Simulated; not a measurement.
In doubt: one-shot GW on d or f shells is unsure, so the values of those runs are not to be relied on.

Rows from a G0W0 calculation on FeS2 (Pa-3) (G0W0 on PBE, plane waves, PAW; 4×4×4 mesh, 535 empty bands, screening to 130 eV, hard PAW files), in eV. Spin-orbit coupling is left out.

```
row                      k  band   start       Σx  Σc at the solution      Vxc
  A                      Γ    v1  12.818  -35.519               6.330  -29.836
  B  (0.000, 0.000, 0.250)    v1  12.844  -34.866               6.079  -29.410
  C                      Γ    c2  14.412  -25.359              -4.002  -30.192
  D  (0.000, 0.000, 0.250)    c2  14.297  -24.098              -4.103  -28.997
  E  (0.000, 0.000, 0.250)    c1  13.991  -16.346              -3.377  -20.136
  F                      Γ    c1  13.456  -10.478              -3.706  -14.299
```

**Question.** Give the quasiparticle energies and the shift of each level.

The quasiparticle equation reads E = start + Σx + Σc(E) − Vxc.

```
row  E (eV)  shift (eV)
  A  13.465      +0.647
  B  13.467      +0.623
  C  15.243      +0.831
  D  15.094      +0.797
  E  14.404      +0.413
  F  13.571      +0.115
```

The gap over the computed points goes from 0.61 eV to 0.10 eV.

Limits: not at the basis limit; no spin polarisation; d states lean on the start; coarse k mesh.

Measured cost: 20 s on 1 × NVIDIA GB200 (shared by up to 2 runs) with 16 threads of Arm Neoverse V2, shared host (G0W0, PBE, FeS2, 12 atoms, k-mesh 4×4×4, cutoff 844 eV, 535 empty bands, screening cutoff 130 eV, contour deformation).

[Paths, hosts, dates, memory and timing lines, banners, echoed tables and standing remarks are left out of the program output.]

[Logs are printed without paths, hosts, clocks, repeated set-up lines and the standing remarks that a program may print on its own settings, such as how far it seeks lower states.]

[Runs of the session that timed out or met a known fault of the program may be left out.]

[Cells called generated may have been cut or substituted from an entry of the Crystallography Open Database or the Materials Project.]

[Hosts, paths, dates, database ids (printed as entryN), source tags and the programs' standing remarks are cut or masked in the printed files.]
